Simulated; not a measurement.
# How well the gap of Sb2Ru (Pnnm) can be computed

Aim: a best estimate of the quasiparticle gap of Sb2Ru (Pnnm), with each correction and its cost laid out.

Calculated with an electronic-structure code; density functionals, hybrids, G0W0, plane waves, PAW.

**What was measured.**

- Gap 0.29 eV: transport gap from activated resistivity above 250 K, current along c; electrical resistivity, Arrhenius fit; bulk crystal (single crystal grown by self-flux) (“Huge Thermoelectric Power Factor: FeSb2 versus FeAs2 and RuSb2”, 2009, arxiv:0910.0784).

**1. Set-up**

Symmetry: Pnnm, No. 58, orthorhombic system. Conventional cell: a = 5.951 Å, b = 6.674 Å, c = 3.179 Å, α = 90.00°, β = 90.00°, γ = 90.00°. Nearest to Sb lie 3 Ru at 2.63 to 2.65 Å and 1 Sb at 2.86 Å. Ru has 6 Sb at 2.63 to 2.65 Å nearest. Farther neighbours are not listed.

The cell and positions come from the Crystallography Open Database and are kept as given unless a step says otherwise. Spin-orbit coupling is left out unless a step names it.

**2. r2SCAN bands**

Levels along a band path, at the cheap level, show where the edges lie and whether the meshes to come will hold them.

This step: DFT, r2SCAN, plane waves, PAW; PAW set soft_1.

Contents of input.yaml:

```yaml
crystal:
  lattice:
    - [5.9514, 0.0, 0.0]
    - [0.0, 6.6743, 0.0]
    - [0.0, 0.0, 3.179]
  atoms:
    - { symbol: Sb, position: [0.1812, 0.359, 0.0] }
    - { symbol: Sb, position: [0.8188, 0.641, 0.0] }
    - { symbol: Sb, position: [0.6812, 0.141, 0.5] }
    - { symbol: Sb, position: [0.3188, 0.859, 0.5] }
    - { symbol: Ru, position: [0.0, 0.0, 0.0] }
    - { symbol: Ru, position: [0.5, 0.5, 0.5] }
kpoints:
  mp_grid: { grid: [4, 4, 8] }
  band_path:
    path:
      - [[0.0, 0.0, 0.0], [0.5, 0.0, 0.0], [0.5, 0.5, 0.0], [0.0, 0.5, 0.0], [0.0, 0.0, 0.0], [0.0, 0.0, 0.5], [0.5, 0.0, 0.5], [0.5, 0.5, 0.5], [0.0, 0.5, 0.5], [0.0, 0.0, 0.5]]
      - [[0.5, 0.0, 0.0], [0.5, 0.0, 0.5]]
      - [[0.0, 0.5, 0.0], [0.0, 0.5, 0.5]]
      - [[0.5, 0.5, 0.0], [0.5, 0.5, 0.5]]
    npoints: 10
hamiltonian:
  xc: r2scan
  pseudopotentials: { kind: paw, paw: { folder: soft_1 } }
scf:
  occupations: { method: fermi_dirac, width: 0.02 }
  n_extra_bands: 6
output:
  eigenvalues: true
  write_density: true
  write_potential: true
  elf: true
  volumetric_format: npy
```

Started as:

```
dft run input.yaml --threads 4 --pin off --max-ram 138240MiB --backend cuda --events-out ev --progress --plain --runs-dir out --devices 1 --max-vram 26GiB
```

Numbers of over 12 decimals in the logs are rounded to 6 here.

Output:

```text
scf.n_extra_bands = 6 over 46 filled bands (N_el = 92.0): the run solves 52 bands
GPUs: using 1 of 1 available (devices: 1).
Engine: dft, x86_64-unknown-linux-gnu
Pseudopotentials: kind: paw
Pseudopotential: Sb, paw, valence charge 15, recommended cutoff 500 eV (meta_gga), soft_1/Sb.paw
Pseudopotential: Ru, paw, valence charge 16, recommended cutoff 500 eV (meta_gga), soft_1/Ru.paw
Functional definition: r2SCAN
  parameter k0 = 0.174
  parameter k1 = 0.065
  parameter a1 = 4.9479
  exchange = r2scan_x(k0 = k0, k1 = k1, a1 = a1)
  correlation = r2scan_c
device memory: the entry about to start is reckoned to put 5.4 GiB on a device that reports 44.5 GiB free (of which the cap on the GPU budget leaves the run 26.0 GiB)
GPU FFT provider: cuFFT
GPU libraries: cuBLAS 13.8.2, cuFFT 12.4.0, cuSOLVER 12.3.4
Crystal: 6 atoms, lattice volume = 126.274 Å³
Basis set: ecut = 500 eV, 3203 PW (Γ), exchange–correlation on 180×200×96 points (64 copies of the dense FFT grid, shifted against one another)
Bands: 52, of which v1, the nominal top of the filled ones, is band 46 counted from 1 (45 counted from 0)
Symmetry: 8 space group operations
Space group: Pnnm (ITA 58), of the structure as read, at distance tolerance 5.0e-5 Å
k-points: 45 of 128
Non-local potential: Sb, projectors of the file, l = 0: 2, l = 1: 2, l = 2: 2, l = 3: 1
Non-local potential: Ru, projectors of the file, l = 0: 3, l = 1: 2, l = 2: 2, l = 3: 1
PAW form: soft (Blöchl's): semilocal exchange-correlation on the pseudo side does not see the compensation charge
PAW frozen core: Sb, regenerated for the run's functional (the file was generated under x = pbe(κ = 0.804, μ = 0.219515), c = pbe(β = 0.066725))
PAW frozen core: Ru, regenerated for the run's functional (the file was generated under x = pbe(κ = 0.804, μ = 0.219515), c = pbe(β = 0.066725))
PAW one-centre angular grid: Sb, 590 points (default); XC on 160 Gauss nodes
PAW one-centre angular grid: Ru, 590 points (default); XC on 160 Gauss nodes
Initial density: superposition of atomic densities (chi_scale 0.1, normalization cell, long waves kept (reshape's long-wave potential 0.00 eV rms))
Initial wavefunctions: pseudopotential atomic-orbital guess
GPU buffer pool allocated for 54000 grid points (all kernels)
GPU transforms: local potential and band sums: pruned to the plane-wave sphere, on 45×50×24
Functional: x = r2scan, c = r2scan; τ floored in thin density (d = 2e-4 eV/Å³)
SCF iter   1: F=—  HF=-37780.345693 eV  |F-HF|=—  |Δ(HF+E_count)|=         —  Δρ=6.28e-2  dr2=4.45e0  dr2_τ=1.49e-1  ethr=3.10e-3  ⟨swp⟩=7.1  Hψ=9105  notcnv=0
preconditioner: auto → Resta (q_TF=auto, 2.588 Å⁻¹)  ε∞=9.2  [insulator: Δε(μ)=0.432 eV  Ē_g=6.927 eV  σ=0.020 eV  W_gap=1.00  n_scr=38 (ndim 8)  ℏωp=19.8 eV  f_vac=0.000  D(μ)=0.00/eV (n_scr^D=0)  ε∞_Penn≈9.2]
SCF iter   2: F=—  HF=-37779.986101 eV  |F-HF|=—  |Δ(HF+E_count)|=   3.60e-1  Δρ=2.66e-2  dr2=1.25e0  dr2_τ=2.16e-1  ethr=3.10e-3  ⟨swp⟩=2.2  Hψ=4983  notcnv=0  defer=67
preconditioner: auto → Kerker (q_TF=auto, 2.588 Å⁻¹)  [metal: Δε(μ)=0.029 eV  Ē_g=6.846 eV  σ=0.020 eV  W_gap=0.35  n_scr=38 (ndim 8)  ℏωp=19.8 eV  f_vac=0.000  D(μ)=0.75/eV (n_scr^D=2)]
SCF iter   3: F=—  HF=-37779.936600 eV  |F-HF|=—  |Δ(HF+E_count)|=   4.95e-2  Δρ=1.80e-2  dr2=4.16e-1  dr2_τ=8.17e-3  ethr=1.36e-3  ⟨swp⟩=2.1  Hψ=2851  notcnv=0  defer=44
SCF iter   4: F=—  HF=-37779.961185 eV  |F-HF|=—  |Δ(HF+E_count)|=   2.46e-2  Δρ=3.05e-3  dr2=1.57e-2  dr2_τ=4.00e-4  ethr=4.52e-4  ⟨swp⟩=2.9  Hψ=3739  notcnv=0
SCF iter   5: F=—  HF=-37779.965776 eV  |F-HF|=—  |Δ(HF+E_count)|=   4.59e-3  Δρ=1.06e-3  dr2=1.89e-3  dr2_τ=8.69e-5  ethr=1.70e-5  ⟨swp⟩=2.5  Hψ=3466  notcnv=0
SCF iter   6: F=—  HF=-37779.966360 eV  |F-HF|=—  |Δ(HF+E_count)|=   5.84e-4  Δρ=3.62e-4  dr2=2.82e-4  dr2_τ=8.37e-6  ethr=2.06e-6  ⟨swp⟩=2.8  Hψ=4360  notcnv=0
SCF iter   7: F=—  HF=-37779.965962 eV  |F-HF|=—  |Δ(HF+E_count)|=   3.98e-4  Δρ=8.44e-5  dr2=1.19e-5  dr2_τ=6.11e-7  ethr=3.07e-7  ⟨swp⟩=2.0  Hψ=3141  notcnv=0
SCF iter   8: F=—  HF=-37779.966147 eV  |F-HF|=—  |Δ(HF+E_count)|=   1.85e-4  Δρ=3.36e-5  dr2=1.64e-6  dr2_τ=7.81e-8  ethr=1.30e-8  ⟨swp⟩=2.0  Hψ=3982  notcnv=0
SCF iter   9: F=—  HF=-37779.966147 eV  |F-HF|=—  |Δ(HF+E_count)|=   5.02e-7  Δρ=9.31e-6  dr2=1.24e-7  dr2_τ=9.51e-9  ethr=1.78e-9  ⟨swp⟩=2.0  Hψ=3270  notcnv=0
SCF iter  10: F=-37779.966147 eV  HF=-37779.966147 eV  |F-HF|=1.29e-9  |Δ(HF+E_count)|=   5.13e-8  Δρ=3.47e-6  dr2=1.70e-8  dr2_τ=3.77e-10  ethr=1.09e-10  ⟨swp⟩=3.1  Hψ=5306  notcnv=0
SCF 1 converged in 10 iterations: F = -37779.966147 eV  dr2 = 1.70e-8
[...]
device memory: the entry about to start is reckoned to put 10.3 GiB on a device that reports 44.5 GiB free (of which the cap on the GPU budget leaves the run 26.0 GiB)
NSCF: frozen V_eff on 124 k-points, pencils in batches of 32, up to order 232
SCF converged after 10 iterations
Free energy (F): -37779.966147 eV
Harris-Foulkes:  -37779.966147 eV  (|F-HF|=1.29e-9)
Internal energy: -37779.966072 eV  (E = F + TS)
E sigma→0 (E₀):  -37779.966110 eV
Entropy (-TS):   -0.000075 eV (-0.013 meV/atom)
Fermi energy:    14.765732 eV
--- Per-component energies (eV) ---
  E_band       = -802.300831
  E_kinetic    = 1580.240773
  E_local      = -8995.357259  (includes V_loc(G=0)·N_el)
  E_nonlocal   = 2395.470629
  E_hartree    = 3552.985393
  E_xc         = -692.188107
  E_vxc        = -863.437304  (∫ρ·V_xc dr)
  E_paw        = -25317.080931  (= ΣΔE_a)
  E_vpaw       = -2082.291559  (= ΣTr[D̂ρ^β])
  E_aug_tail   = 0.001414  (compensation charges beyond the density's cutoff)
  E_vtau       = 57.096089  (kinetic-family band-sum trace: ∫τ·v_τ [+ j·A + Jᵃ·Aᵃ] dr)
  E_ewald      = -10305.440306
  E_core_change = 1.402323  (= ΣΔE_core)
  E_smearing   = -0.000075  (= −TS)
  E_closure    = 0.000000  (closes the sum)
  Σ components = -37779.966147   (vs F -37779.966147, Δ=0.00e0)
--- Band table (eV; the first three rows and the last of 45) ---
  k-point 0: bands = [... 42 lower, 13.4153, 13.8880, 13.9249, 13.9548, 16.6345, 17.2637, 18.4519, 18.9138, ... 2 higher]
  k-point 1: bands = [... 42 lower, 13.3726, 13.6171, 13.7595, 13.9100, 15.8465, 16.7071, 17.8801, 18.3885, ... 2 higher]
  k-point 2: bands = [... 42 lower, 13.1605, 13.5643, 13.5738, 13.7957, 14.8559, 15.9359, 16.6297, 17.2828, ... 2 higher]
  k-point 44: bands = [... 42 lower, 12.9966, 12.9966, 14.6755, 14.6755, 15.4888, 15.4888, 17.3019, 17.3019, ... 2 higher]
```

It took 7.4 s on 1 × NVIDIA H100 80GB HBM3 (shared by 3 runs) with 4 threads of AMD EPYC 7R13 (Zen 3), shared host; peak memory 1.3 GiB.

In the SCF lines HF is the Harris–Foulkes energy and dr2 the Hartree energy of the density residual, in eV; the loop may stop once dr2 is under the threshold and the program's other checks hold. Hψ counts applications of the Hamiltonian.

This step gave:

- filled bands: 46
- gap: 0.1717 eV
- valence top at: R
- conduction bottom at: k = (0.000, 0.000, 0.300)
- least direct gap: 0.6532 eV

The gap is indirect, with the least direct gap 0.48 eV higher.

The electronic bands at the labelled points (eV, zero at the top of the highest nominally filled band):

```tsv
point	band 43	band 44	band 45	band 46	band 47	band 48	band 49	band 50
Γ	-1.26	-0.79	-0.75	-0.72	1.96	2.59	3.78	4.24
halfway	-0.86	-0.83	-0.79	-0.74	2.24	3.13	3.31	3.95
X	-0.87	-0.87	-0.85	-0.85	3.11	3.11	4.20	4.20
halfway	-1.15	-1.15	-0.80	-0.80	2.36	2.36	4.58	4.58
S	-0.90	-0.90	-0.76	-0.76	1.59	1.59	4.57	4.57
halfway	-1.10	-1.10	-0.82	-0.82	2.06	2.06	4.17	4.17
Y	-0.88	-0.88	-0.60	-0.60	2.63	2.63	3.07	3.07
halfway	-0.83	-0.83	-0.82	-0.73	2.10	2.69	2.95	3.99
Γ	-1.26	-0.79	-0.75	-0.72	1.96	2.59	3.78	4.24
halfway	-1.52	-1.11	-1.10	-0.88	0.18	1.26	1.95	2.61
Z	-1.49	-1.49	-0.77	-0.77	0.74	0.74	2.20	2.20
halfway	-1.73	-1.73	-0.71	-0.71	0.92	0.92	2.11	2.11
U	-1.63	-1.63	-1.03	-1.03	1.17	1.17	2.11	2.11
halfway	-1.67	-1.67	-0.43	-0.43	1.06	1.06	2.29	2.29
R	-1.68	-1.68	0.00	0.00	0.81	0.81	2.63	2.63
halfway	-1.62	-1.62	-0.42	-0.42	0.78	0.78	2.13	2.13
T	-1.82	-1.82	-0.21	-0.21	0.70	0.70	1.14	1.14
halfway	-1.42	-1.42	-1.01	-1.01	0.73	0.73	1.77	1.77
Z	-1.49	-1.49	-0.77	-0.77	0.74	0.74	2.20	2.20
jump to X	-0.87	-0.87	-0.85	-0.85	3.11	3.11	4.20	4.20
halfway	-1.61	-1.61	-0.70	-0.70	1.79	1.79	2.37	2.37
U	-1.63	-1.63	-1.03	-1.03	1.17	1.17	2.11	2.11
jump to Y	-0.88	-0.88	-0.60	-0.60	2.63	2.63	3.07	3.07
halfway	-1.63	-1.63	-0.32	-0.32	0.89	0.89	2.85	2.85
T	-1.82	-1.82	-0.21	-0.21	0.70	0.70	1.14	1.14
jump to S	-0.90	-0.90	-0.76	-0.76	1.59	1.59	4.57	4.57
```

Valence density in the ab plane at fractional z = 0.000, with atoms of Sb and Ru within 0.2 Å of it. It is the smooth field of the valence electrons, not physical close to the nuclei.

Ten steps, logarithmic in the rise over the least value, from '_' (0 e/Å³) to '@' (13 e/Å³), each cell a mean:
```
@@%%++::......__________..::==##%%
##**==::::....____________..--++**
==--::::......__________..::::--==
::............________..::------::
::..________________..::--++++==--
::..________________..--**%%@@##==
::..______________..::--##@@@@%%++
::....________......::--**%%@@##==
::::::::............::::==****++--
::--====--::::........::::::::::::
--++##%%##==::::................::
--**@@@@%%++--....____________....
--**@@@@%%++::..________________..
::==####**--::..________________..
::----==--::..________............
------::::..________..........::::
**++--::..__________......::::==++
%%##++::..____________....::--**%%
@@%%**--....__________....::==##@@
```
Columns run along a (6.0 Å), rows up along b (6.7 Å). Atoms in or near the plane, at fractional coordinates: Sb at (0.18, 0.36), Sb at (0.82, 0.64), Ru at (0.00, 0.00).

ELF in the ab plane at fractional z = 0.000, with atoms of Sb and Ru within 0.2 Å of it. It is the smooth field of the valence electrons, not physical close to the nuclei.

Values, 10 rows by 16 columns, each cell a mean:
```
0.56 0.51 0.29 0.30 0.45 0.42 0.27 0.12 0.06 0.06 0.13 0.25 0.29 0.29 0.42 0.49
0.33 0.29 0.28 0.39 0.44 0.36 0.24 0.12 0.06 0.06 0.18 0.39 0.50 0.49 0.41 0.33
0.48 0.29 0.16 0.15 0.15 0.14 0.12 0.10 0.12 0.25 0.37 0.36 0.26 0.22 0.31 0.47
0.48 0.36 0.15 0.09 0.10 0.12 0.15 0.18 0.28 0.44 0.42 0.24 0.06 0.05 0.09 0.32
0.69 0.57 0.40 0.35 0.38 0.41 0.37 0.33 0.36 0.45 0.50 0.39 0.26 0.23 0.31 0.51
0.54 0.31 0.16 0.14 0.24 0.41 0.50 0.40 0.31 0.28 0.31 0.32 0.30 0.31 0.44 0.62
0.43 0.21 0.06 0.05 0.14 0.34 0.43 0.32 0.18 0.13 0.11 0.08 0.06 0.07 0.18 0.43
0.49 0.47 0.38 0.35 0.40 0.39 0.26 0.12 0.09 0.12 0.17 0.22 0.24 0.22 0.24 0.36
0.35 0.30 0.37 0.45 0.41 0.23 0.08 0.04 0.08 0.19 0.34 0.46 0.46 0.32 0.28 0.39
0.52 0.55 0.40 0.27 0.30 0.23 0.12 0.07 0.08 0.16 0.31 0.42 0.35 0.26 0.46 0.58
```
Columns run along a (6.0 Å), rows up along b (6.7 Å). Atoms in or near the plane, at fractional coordinates: Sb at (0.18, 0.36), Sb at (0.82, 0.64), Ru at (0.00, 0.00).

**3. r2SCAN+SOC**

The many-body steps leave out spin-orbit coupling, so its effect is taken from a two-component run, with twice the bands.

This step: DFT, r2SCAN with spin-orbit coupling, plane waves, PAW; PAW set soft_1.

Contents of input.yaml:

```yaml
crystal:
  lattice:
    - [5.9514, 0.0, 0.0]
    - [0.0, 6.6743, 0.0]
    - [0.0, 0.0, 3.179]
  atoms:
    - { symbol: Sb, position: [0.1812, 0.359, 0.0] }
    - { symbol: Sb, position: [0.8188, 0.641, 0.0] }
    - { symbol: Sb, position: [0.6812, 0.141, 0.5] }
    - { symbol: Sb, position: [0.3188, 0.859, 0.5] }
    - { symbol: Ru, position: [0.0, 0.0, 0.0] }
    - { symbol: Ru, position: [0.5, 0.5, 0.5] }
kpoints:
  mp_grid: { grid: [4, 4, 8] }
  band_path:
    path:
      - [0.0, 0.0, 0.0]
      - [0.5, 0.0, 0.0]
      - [0.5, 0.5, 0.0]
      - [0.0, 0.5, 0.0]
      - [0.0, 0.0, 0.5]
      - [0.5, 0.0, 0.5]
      - [0.5, 0.5, 0.5]
      - [0.0, 0.5, 0.5]
      - [0.0, 0.0, 0.3]
      - [0.0, 0.25, 0.25]
    npoints: 1
hamiltonian:
  xc: r2scan
  pseudopotentials: { kind: paw_fr, paw: { folder: soft_1 } }
scf:
  occupations: { method: fermi_dirac, width: 0.02 }
  n_extra_bands: 12
magnetization:
  noncollinear: true
  spin_orbit: true
output:
  eigenvalues: true
```

Output:

```text
[...]
GPUs: using 1 of 1 available (devices: 1).
[...]
non-collinear run that drives no moment, with spin-orbit: no starting moment large enough to seed its density (crystal.atoms[].spin), no starting occupations that ask for one, no magnetisation constraint and no magnetic field, so the semilocal B_xc is pinned to zero
[...]
GPU FFT provider: cuFFT
[...]
k-point 0: bands = [... 88 lower, 13.8984, 13.8984, 14.0216, 14.0216, 16.6341, 16.6341, 17.2485, 17.2485, ... 8 higher]
  k-point 1: bands = [... 88 lower, 13.7531, 13.7531, 13.9462, 13.9462, 15.8453, 15.8453, 16.7034, 16.7034, ... 8 higher]
  k-point 2: bands = [... 88 lower, 13.5803, 13.5803, 13.8180, 13.8180, 14.8624, 14.8624, 15.9073, 15.9073, ... 8 higher]
  k-point 44: bands = [... 88 lower, 14.6547, 14.6547, 14.6547, 14.6547, 15.4989, 15.4989, 15.4989, 15.4989, ... 8 higher]
[key lines of the parts left out:]
SCF converged after 9 iterations
Magnetization: |M| = 0.0000 μB,  M = (+0.0000, +0.0000, +0.0000) μB
Free energy (F): -37723.770952 eV
Fermi energy:    14.758555 eV
```

The job ended after 16 s (1 × NVIDIA H100 80GB HBM3 (shared by 3 runs) with 4 threads; peak memory 1.3 GiB).

This step gave:

```yaml
gap: 0.1974 eV
valence_top_at: R
conduction_bottom_at: k = (0.000, 0.000, 0.300)
least_direct_gap: 0.6652 eV
```

The gap stands +0.03 eV against r2SCAN.

**4. HSE06**

The screened hybrid is the usual rung above semilocal functionals: a quarter of exact exchange, cut off beyond a few ångström.

This step: DFT, HSE06, plane waves, PAW; PAW set soft_1.

input.yaml, the sections that differ from step 3:

```yaml
kpoints:
  mp_grid: { grid: [4, 2, 4] }
  band_path:
    path:
      - [0.0, 0.0, 0.0]
      - [0.5, 0.0, 0.0]
      - [0.5, 0.5, 0.0]
      - [0.0, 0.5, 0.0]
      - [0.0, 0.0, 0.5]
      - [0.5, 0.0, 0.5]
      - [0.5, 0.5, 0.5]
      - [0.0, 0.5, 0.5]
      - [0.0, 0.0, 0.3]
      - [0.0, 0.25, 0.25]
    npoints: 1
hamiltonian:
  xc: hse06
  pseudopotentials: { kind: paw, paw: { folder: soft_1 } }
scf:
  occupations: { method: fixed }
  n_extra_bands: 6
# crystal, output: as in step 3
# magnetization: removed
```

Output:

```text
[...]
GPUs: using 1 of 1 available (devices: 1).
[...]
davidson cushion auto → on  (no smearing: the cushion is to keep the highest requested band from converging to the state above it; pin scf.eigensolver.cushion to override)
[...]
GPU FFT provider: cuFFT
GPU libraries: cuBLAS 13.8.2, cuFFT 12.4.0, cuSOLVER 12.3.4
Crystal: 6 atoms, lattice volume = 126.274 Å³
Basis set: ecut = 420 eV, 2471 PW (Γ)
[...]
Fermi energy:    14.434628 eV
[...]
--- Band table (eV; the first three rows and the last of 18) ---
  k-point 0: bands = [... 42 lower, 12.9552, 13.1363, 13.1650, 13.4473, 16.7438, 17.4687, 18.6350, 19.1710, ... 2 higher]
  k-point 1: bands = [... 42 lower, 12.5684, 13.2039, 13.2191, 13.3176, 14.9209, 16.0618, 16.7518, 17.3627, ... 2 higher]
  k-point 2: bands = [... 42 lower, 12.6986, 12.6986, 13.4295, 13.4295, 15.6102, 15.6102, 17.1320, 17.1320, ... 2 higher]
  k-point 17: bands = [... 42 lower, 12.3217, 12.3217, 14.4346, 14.4346, 15.7407, 15.7407, 17.4771, 17.4771, ... 2 higher]
[key lines of the parts left out:]
Free energy (F): -37718.444240 eV
```

Wall time 20 s (1 × NVIDIA H100 80GB HBM3 (shared by 3 runs) with 4 threads); peak memory 1.5 GiB.

Numbers from this step:

* gap: 0.4863 eV
* valence top at: R
* conduction bottom at: k = (0.000, 0.000, 0.250)
* least direct gap: 0.9438 eV

The gap stands +0.31 eV against r2SCAN.

**5. HSE06+SOC**

This step: DFT, HSE06 with spin-orbit coupling, plane waves, PAW; PAW set soft_1.

Edit input.yaml of step 4 so:

```diff
@@ -29,7 +29,14 @@
   xc: hse06
-  pseudopotentials: { kind: paw, paw: { folder: soft_1 } }
+  pseudopotentials: { kind: paw_fr, paw: { folder: soft_1 } }
 scf:
-  occupations: { method: fixed }
-  n_extra_bands: 6
+  occupations: { method: fermi_dirac, width: 0.02 }
+  n_extra_bands: 12
+magnetization:
+  noncollinear: true
+  spin_orbit: true
 output:
   eigenvalues: true
+  write_density: true
+  write_potential: true
+  elf: true
+  volumetric_format: npy
```

Output:

```text
[...]
GPUs: using 1 of 1 available (devices: 1).
[...]
GPU FFT provider: cuFFT
GPU libraries: cuBLAS 13.8.2, cuFFT 12.4.0, cuSOLVER 12.3.4
Crystal: 6 atoms, lattice volume = 126.274 Å³
Basis set: ecut = 420 eV, 2471 PW (Γ)
Bands: 104, of which v1, the nominal top of the filled ones, is band 92 counted from 1 (91 counted from 0)
Symmetry: 8 space group operations + 8 with time reversal
[...]
--- Band table (eV; the first three rows and the last of 18) ---
  k-point 0: bands = [... 88 lower, 13.2098, 13.2098, 13.5013, 13.5013, 16.7486, 16.7486, 17.4535, 17.4535, ... 8 higher]
  k-point 1: bands = [... 88 lower, 13.2240, 13.2240, 13.3652, 13.3652, 14.9328, 14.9328, 16.0277, 16.0277, ... 8 higher]
  k-point 2: bands = [... 88 lower, 13.4525, 13.4525, 13.4525, 13.4525, 15.6018, 15.6018, 15.6018, 15.6018, ... 8 higher]
  k-point 17: bands = [... 88 lower, 14.4145, 14.4145, 14.4145, 14.4145, 15.7527, 15.7527, 15.7527, 15.7527, ... 8 higher]
[key lines of the parts left out:]
Magnetization: |M| = 0.0000 μB,  M = (+0.0000, +0.0000, +0.0000) μB
Free energy (F): -37708.173377 eV
Fermi energy:    14.673631 eV
```

Elapsed: 75 s, on 1 × NVIDIA H100 80GB HBM3 (shared by 3 runs) with 4 threads; peak memory 2.4 GiB.

This step gave:

- gap: 0.5182 eV
- valence top at: R
- conduction bottom at: k = (0.000, 0.000, 0.250)
- least direct gap: 0.9563 eV

The gap stands +0.03 eV against HSE06.

(Continued in part 2 of 2.)

[Paths, hosts, dates, memory and timing lines, banners, echoed tables and standing remarks are left out of the program output.]

[Logs are printed without paths, hosts, clocks, repeated set-up lines and the standing remarks that a program may print on its own settings, such as how far it seeks lower states.]

[Runs of the session that timed out or met a known fault of the program may be left out.]

[Cells called generated may have been cut or substituted from an entry of the Crystallography Open Database or the Materials Project.]

[Hosts, paths, dates, database ids (printed as entryN), source tags and the programs' standing remarks are cut or masked in the printed files.]
